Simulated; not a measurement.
**Cost against accuracy in the optics of Li2HfF6**

Settings are changed, step by step, from a base run on Li2HfF6.

Program: an electronic-structure code. Level of theory: DFT, r2SCAN, plane-wave PAW, default files, scalar-relativistic, independent-particle optical response without local fields. Results are calculated unless marked as measured.

Report form: the programs' logs are mostly left out.

## (1) Set-up

The structure is trigonal, space group P-31m (No. 162). Conventional cell: a = 4.975 Å, b = 4.975 Å, c = 4.645 Å, α = 90.00°, β = 90.00°, γ = 120.00°. Nearest to Hf lie 6 F at 2.02 Å. F has 1 Hf at 2.02 Å and 2 Li at 2.02 Å nearest. Li has 6 F at 2.02 Å nearest. Farther neighbours and most contacts between anions are not listed.

## (2) Spectrum

The spectrum is a sum over vertical transitions between filled and empty bands at the fixed density, so many empty bands are needed.

input.yaml

```yaml
crystal:
  lattice:
    - [4.9748, 0.0, 0.0]
    - [-2.4874, 4.3083031787, 0.0]
    - [0.0, 0.0, 4.6449]
  atoms:
    - { symbol: Hf, position: [0.0, 0.0, 0.0] }
    - { symbol: F, position: [0.0, 0.6722, 0.7446] }
    - { symbol: F, position: [0.3278, 0.3278, 0.7446] }
    - { symbol: F, position: [0.6722, 0.0, 0.7446] }
    - { symbol: F, position: [0.3278, 0.0, 0.2554] }
    - { symbol: F, position: [0.6722, 0.6722, 0.2554] }
    - { symbol: F, position: [0.0, 0.3278, 0.2554] }
    - { symbol: Li, position: [0.6666666667, 0.3333333333, 0.5] }
    - { symbol: Li, position: [0.3333333333, 0.6666666667, 0.5] }
kpoints:
  mp_grid: { grid: [6, 6, 5] }
scf:
  occupations: { method: fixed }
hamiltonian:
  xc: r2scan
  pseudopotentials: { kind: paw }
output:
  optics:
    e_range: [0, 14]
    de: 0.05
    sigma: 0.1
    nscf_kmesh: { grid: [6, 6, 5] }
    bands: { spectra_wanted_up_to: 14 }
```

On the command line:

```bash
$ dft run input.yaml --threads 4 --pin off --max-ram 8192MiB --backend cpu --events-out ev --progress --plain --runs-dir out
```

The job ended after 2.5 min (4 threads of AMD EPYC (Zen 3), shared host; peak memory 1.6 GiB; 9.4 min of CPU time).

Numbers from this step:

```
electronic dielectric constant ε∞, mean over x, y and z (by symmetry where fewer were run) : 2.335
absorption onset, first axis (α over 10⁴ cm⁻¹, or the direct gap if that lies higher)      : 8.378 eV
main peak of Im epsilon, first axis                                                        : 9.045 eV
least direct gap on the mesh                                                               : 8.378 eV
bands summed                                                                               : 64
spectra valid up to                                                                        : 24.97 eV
program's estimate of the k-sum error in Im epsilon                                        : 0.17 %
electrons in the f-sum                                                                     : 26.60
```

The Im ε has structure finer than the step of the table below, so its rows give means over 0.5 eV, whole bins alone (the curve runs from 0 to 14 eV). Peaks (eV: height): E ∥ x or y 9.05: 4.61, 13.25: 3.18; E ∥ z 8.60: 3.79, 12.70: 3.37.

The Im ε by photon energy; means over each step:

```csv
photon energy (eV),E ∥ x or y,E ∥ z
7.5,0,0
8.0,4.1e-5,0.00227
8.5,1.02,2.13
9.0,4.06,3.06
9.5,1.98,1.97
10.0,1.25,1.49
10.5,0.996,1.11
11.0,0.902,0.908
11.5,1.04,0.987
12.0,1.21,1.04
12.5,2.26,2.45
13.0,2.92,3.22
13.5,2.89,2.83
```

## (3) Scissors of 0.4 eV

The gap is opened by hand; the transitions move up and the static response falls.

Edit input.yaml of step 2 so:

```diff
@@ -27,2 +27,3 @@
     sigma: 0.1
+    scissors: 0.4
     nscf_kmesh: { grid: [6, 6, 5] }
```

Elapsed: 2.4 min, on 4 threads; peak memory 1.5 GiB; 9.1 min of CPU time.

Read-outs, printed or worked out from the files:

| Property | Result |
| --- | --- |
| electronic dielectric constant ε∞, mean over x, y and z (by symmetry where fewer were run) | 2.300 |
| absorption onset, first axis (α over 10⁴ cm⁻¹, or the direct gap if that lies higher) | 8.778 eV |
| main peak of Im epsilon, first axis | 9.445 eV |
| least direct gap on the mesh | 8.778 eV |
| bands summed | 63 |
| spectra valid up to | 24.90 eV |
| program's estimate of the k-sum error in Im epsilon | 0.18 % |
| electrons in the f-sum | 26.04 |

The Im ε, E ∥ x or y has structure finer than the step of the table below, so its rows give means over 0.5 eV, whole bins alone (the curve runs from 0 to 14 eV). Peaks (eV: height): base run 9.05: 4.61, 13.25: 3.18; scissors of 0.4 eV 9.45: 4.61, 13.65: 3.18.

The runs together, line E ∥ x or y. The Im ε, E ∥ x or y by photon energy; means over each step:

```csv
photon energy (eV),base run,scissors of 0.4 eV
8.0,4.1e-5,0
8.5,1.02,0.00155
9.0,4.06,1.73
9.5,1.98,3.85
10.0,1.25,1.78
10.5,0.996,1.18
11.0,0.902,0.947
11.5,1.04,0.926
12.0,1.21,1.06
12.5,2.26,1.35
13.0,2.92,2.43
13.5,2.89,3.01
```

ε∞ goes from 2.34 to 2.30, the least direct gap goes from 8.38 to 8.78 eV, the onset goes from 8.38 to 8.78 eV and the main peak goes from 9.04 to 9.44 eV, at about the same cost.

## (4) Scissors of 0.8 eV

A scissors shift moves all empty bands up rigidly, as a cheap stand-in for the quasiparticle correction.

Edit input.yaml of step 3 so:

```diff
@@ -27,3 +27,3 @@
     sigma: 0.1
-    scissors: 0.4
+    scissors: 0.8
     nscf_kmesh: { grid: [6, 6, 5] }
```

It took 2.5 min on 4 threads; peak memory 1.5 GiB; 9.4 min of CPU time.

Numbers from this step:

```
electronic dielectric constant ε∞, mean over x, y and z (by symmetry where fewer were run) : 2.268
absorption onset, first axis (α over 10⁴ cm⁻¹, or the direct gap if that lies higher)      : 9.178 eV
main peak of Im epsilon, first axis                                                        : 9.845 eV
least direct gap on the mesh                                                               : 9.178 eV
bands summed                                                                               : 62
spectra valid up to                                                                        : 24.88 eV
electrons in the f-sum                                                                     : 25.45
```

The Im ε, E ∥ x or y has structure finer than the step of the table below, so its rows give means over 0.5 eV, whole bins alone (the curve runs from 0 to 14 eV). Peaks (eV: height): base run 9.05: 4.61, 13.25: 3.18; scissors of 0.8 eV 9.85: 4.61.

The runs together, line E ∥ x or y. Im ε, E ∥ x or y against photon energy; means over each step:

```csv
photon energy (eV),base run,scissors of 0.8 eV
8.0,4.1e-5,0
8.5,1.02,0
9.0,4.06,0.0227
9.5,1.98,2.58
10.0,1.25,3.38
10.5,0.996,1.64
11.0,0.902,1.13
11.5,1.04,0.910
12.0,1.21,0.948
12.5,2.26,1.07
13.0,2.92,1.56
13.5,2.89,2.56
```

ε∞ goes from 2.34 to 2.27, the least direct gap goes from 8.38 to 9.18 eV, the onset goes from 8.38 to 9.18 eV and the main peak goes from 9.04 to 9.84 eV, at about the same cost.

## (5) Scissors of 1.2 eV

Edit input.yaml of step 4 so:

```diff
@@ -27,3 +27,3 @@
     sigma: 0.1
-    scissors: 0.8
+    scissors: 1.2
     nscf_kmesh: { grid: [6, 6, 5] }
```

Wall time 2.4 min (4 threads); peak memory 1.5 GiB.

Numbers from this step:

```
electronic dielectric constant ε∞, mean over x, y and z (by symmetry where fewer were run) : 2.237
absorption onset, first axis (α over 10⁴ cm⁻¹, or the direct gap if that lies higher)      : 9.578 eV
main peak of Im epsilon, first axis                                                        : 10.24 eV
least direct gap on the mesh                                                               : 9.578 eV
bands summed                                                                               : 61
spectra valid up to                                                                        : 24.29 eV
program's estimate of the k-sum error in Im epsilon                                        : 0.19 %
electrons in the f-sum                                                                     : 24.70
```

The Im ε, E ∥ x or y has structure finer than the step of the table below, so its rows give means over 0.5 eV, whole bins alone (the curve runs from 0 to 14 eV). Peaks (eV: height): base run 9.05: 4.61, 13.25: 3.18; scissors of 1.2 eV 10.25: 4.61.

The runs together, line E ∥ x or y. Table of Im ε, E ∥ x or y by photon energy; means over each step:

```csv
photon energy (eV),base run,scissors of 1.2 eV
8.0,4.1e-5,0
8.5,1.02,0
9.0,4.06,0
9.5,1.98,0.148
10.0,1.25,3.36
10.5,0.996,2.87
11.0,0.902,1.49
11.5,1.04,1.10
12.0,1.21,0.886
12.5,2.26,0.977
13.0,2.92,1.09
13.5,2.89,1.80
```

ε∞ goes from 2.34 to 2.24, the least direct gap goes from 8.38 to 9.58 eV, the onset goes from 8.38 to 9.58 eV and the main peak goes from 9.04 to 10.2 eV, at about the same cost.

## (6) Scissors of 1.6 eV

Edit input.yaml of step 5 so:

```diff
@@ -27,3 +27,3 @@
     sigma: 0.1
-    scissors: 1.2
+    scissors: 1.6
     nscf_kmesh: { grid: [6, 6, 5] }
```

Wall time 2.4 min (4 threads); peak memory 1.5 GiB; 9 min of CPU time.

Read-outs, printed or worked out from the files:

* electronic dielectric constant ε∞, mean over x, y and z (by symmetry where fewer were run): 2.208
* absorption onset, first axis (α over 10⁴ cm⁻¹, or the direct gap if that lies higher): 9.978 eV
* main peak of Im epsilon, first axis: 10.64 eV
* least direct gap on the mesh: 9.978 eV
* spectra valid up to: 24.69 eV

The Im ε, E ∥ x or y has structure finer than the step of the table below, so its rows give means over 0.5 eV, whole bins alone (the curve runs from 0 to 14 eV). Peaks (eV: height): base run 9.05: 4.61, 13.25: 3.18; scissors of 1.6 eV 10.65: 4.61.

The runs together, line E ∥ x or y. Table of Im ε, E ∥ x or y by photon energy; means over each step:

```csv
photon energy (eV),base run,scissors of 1.6 eV
8.0,4.1e-5,0
8.5,1.02,0
9.0,4.06,0
9.5,1.98,0
10.0,1.25,0.487
10.5,0.996,3.90
11.0,0.902,2.35
11.5,1.04,1.35
12.0,1.21,1.05
12.5,2.26,0.884
13.0,2.92,1.01
13.5,2.89,1.13
```

ε∞ goes from 2.34 to 2.21, the least direct gap goes from 8.38 to 9.98 eV, the onset goes from 8.38 to 9.98 eV and the main peak goes from 9.04 to 10.6 eV, at about the same cost.

## (7) Scissors of 2 eV

Edit input.yaml of step 6 so:

```diff
@@ -27,3 +27,3 @@
     sigma: 0.1
-    scissors: 1.6
+    scissors: 2.0
     nscf_kmesh: { grid: [6, 6, 5] }
```

Wall time 2.2 min (4 threads); peak memory 1.5 GiB.

This step gave:

* electronic dielectric constant ε∞, mean over x, y and z (by symmetry where fewer were run): 2.181
* absorption onset, first axis (α over 10⁴ cm⁻¹, or the direct gap if that lies higher): 10.38 eV
* main peak of Im epsilon, first axis: 11.04 eV
* least direct gap on the mesh: 10.38 eV
* bands summed: 60
* spectra valid up to: 24.60 eV
* electrons in the f-sum: 23.86

The Im ε, E ∥ x or y has structure finer than the step of the table below, so its rows give means over 0.5 eV, whole bins alone (the curve runs from 0 to 14 eV). Peaks (eV: height): base run 9.05: 4.61, 13.25: 3.18; scissors of 2 eV 11.05: 4.61.

The runs together, line E ∥ x or y. Im ε, E ∥ x or y against photon energy; means over each step:

```csv
photon energy (eV),base run,scissors of 2 eV
8.0,4.1e-5,0
8.5,1.02,0
9.0,4.06,0
9.5,1.98,0
10.0,1.25,4.1e-5
10.5,0.996,1.02
11.0,0.902,4.06
11.5,1.04,1.98
12.0,1.21,1.25
12.5,2.26,0.996
13.0,2.92,0.902
13.5,2.89,1.04
```

ε∞ goes from 2.34 to 2.18, the least direct gap goes from 8.38 to 10.4 eV, the onset goes from 8.38 to 10.4 eV and the main peak goes from 9.04 to 11.0 eV, at about the same cost.

## (8) Runs side by side

Times are for 4 threads of AMD EPYC (Zen 3), shared host. Results by setting:

```csv
no.,run,"absorption onset, first axis (α over 10⁴ cm⁻¹, or the direct gap if that lies higher) (eV)","main peak of Im epsilon, first axis (eV)","electronic dielectric constant ε∞, mean over x, y and z (by symmetry where fewer were run)",time,memory (GiB)
1,spectrum,8.378,9.045,2.335,2.5 min,1.6
2,scissors of 0.4 eV,8.778,9.445,2.300,2.4 min,1.5
3,scissors of 0.8 eV,9.178,9.845,2.268,2.5 min,1.5
4,scissors of 1.2 eV,9.578,10.24,2.237,2.4 min,1.5
5,scissors of 1.6 eV,9.978,10.64,2.208,2.4 min,1.5
6,scissors of 2 eV,10.38,11.04,2.181,2.2 min,1.5
```

## (9) Summary of results

| Quantity | Value |
| --- | --- |
| electronic dielectric constant ε∞, mean over x, y and z (by symmetry where fewer were run) (independent particles) | 2.34 |
| absorption onset, first axis (α over 10⁴ cm⁻¹, or the direct gap if that lies higher) | 8.38 eV |
| main peak of Im epsilon, first axis | 9.04 eV |

In words: ε∞ moves most in “scissors of 2 eV” (-7 %), “scissors of 1.6 eV” (-5 %) and “scissors of 1.2 eV” (-4 %). Absorption passes 10⁴ cm⁻¹ from the direct gap on, 8.38 eV, in the ultraviolet, so the visible is passed. Across the runs of step 8 the absorption onset, first axis (α over 10⁴ cm⁻¹, or the direct gap if that lies higher) runs from 8.38 eV (spectrum) to 10.4 eV (scissors of 2 eV). Excitons and phonon-assisted transitions are missing, and so are local fields; r2SCAN gaps are as a rule too small, which pulls the onset down and ε∞ up. In the base run ε includes the program's bounded estimate of what the bands above those summed add. Spin-orbit coupling is left out although heavy atoms are present.

[Logs are printed without paths, hosts, clocks, repeated set-up lines and the standing remarks that a program may print on its own settings, such as how far it seeks lower states.]

[Hosts, paths, dates, database ids (printed as entryN), source tags and the programs' standing remarks are cut or masked in the printed files.]
